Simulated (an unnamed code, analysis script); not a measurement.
# Calculated records

```
! title: Magnetovolume effects in NiSeF
! method: PBE with U = 6 eV on Ni d (ortho-atomic projectors), PAW set soft_1; collinear runs of a cell scaled along its periodic directions, from three starts (and 3 further levels or steps)
! program: the unnamed code and analysis script 1
! settings of one run: cutoff 420 eV, 7×6×3 k-mesh, Fermi-Dirac occupations, smearing width 0.05 eV, starting moments 2 2 0 0 0 0 μB
! notes: The structure was built from a prototype and need not be the compound’s stable phase. The program’s warnings: filled band counts differ across k points and stress SCF threshold loose. Both magnetic starts, which share one pattern of signs, end on one state at every size; other orders were not tried. The cell’s shape and the atoms were not relaxed. The mesh is coarse for a state with partly filled levels, so small values and close rankings are not settled.
! lowest run: factor 1.16, initial moments (an end of the range)
! largest moment, initial start: 0 μB at 0.8 to 0.513 μB at 1.16
! gain by magnetism: 0.0 to 24.1 meV/atom
CELL_PARAMETERS angstrom
3.14967 0.00000 0.00000
0.00000 3.81758 0.00000
0.00000 0.00000 7.85172
ATOMIC_POSITIONS crystal
Ni 0.00000 0.00000 0.10604
Ni 0.50000 0.50000 0.89396
F 0.00000 0.50000 0.68142
F 0.50000 0.00000 0.31858
Se 0.50000 0.00000 0.94782
Se 0.00000 0.50000 0.05218
```

Wall times in the study that this comes from, which may hold more runs than are used here (unnamed code, SCF, NiSeF, 6 atoms, cutoff 420 eV), on shared hosts:

| level | k-mesh | hardware | runs | wall time |
| --- | --- | --- | --- | --- |
| PBE+U, spin-polarised | 5×5×3 | 2 threads of Arm Neoverse V1 | 1 | 91 s |
| PBE+U, spin-polarised | 12×10×5 | 2 threads of Arm Neoverse V1 | 1 | 10 min |
| PBE+U, spin-polarised | 7×6×3 | 1 thread of Arm Neoverse V1 | 16 | 68 s to 6.7 min each |
| PBE+U | 7×6×3 | 1 thread of Arm Neoverse V1 | 8 | 21 to 31 s each |

[Logs and program files are shortened in this print: banners, set-up blocks, solver, clock and traceback lines can be left out without a mark of their own.]

[Logs are printed without paths, hosts, clocks, repeated set-up lines and the standing remarks that a program may print on its own settings, such as how far it seeks lower states.]

[Hosts, paths, dates, database ids (printed as entryN), source tags and the programs' standing remarks are cut or masked in the printed files.]
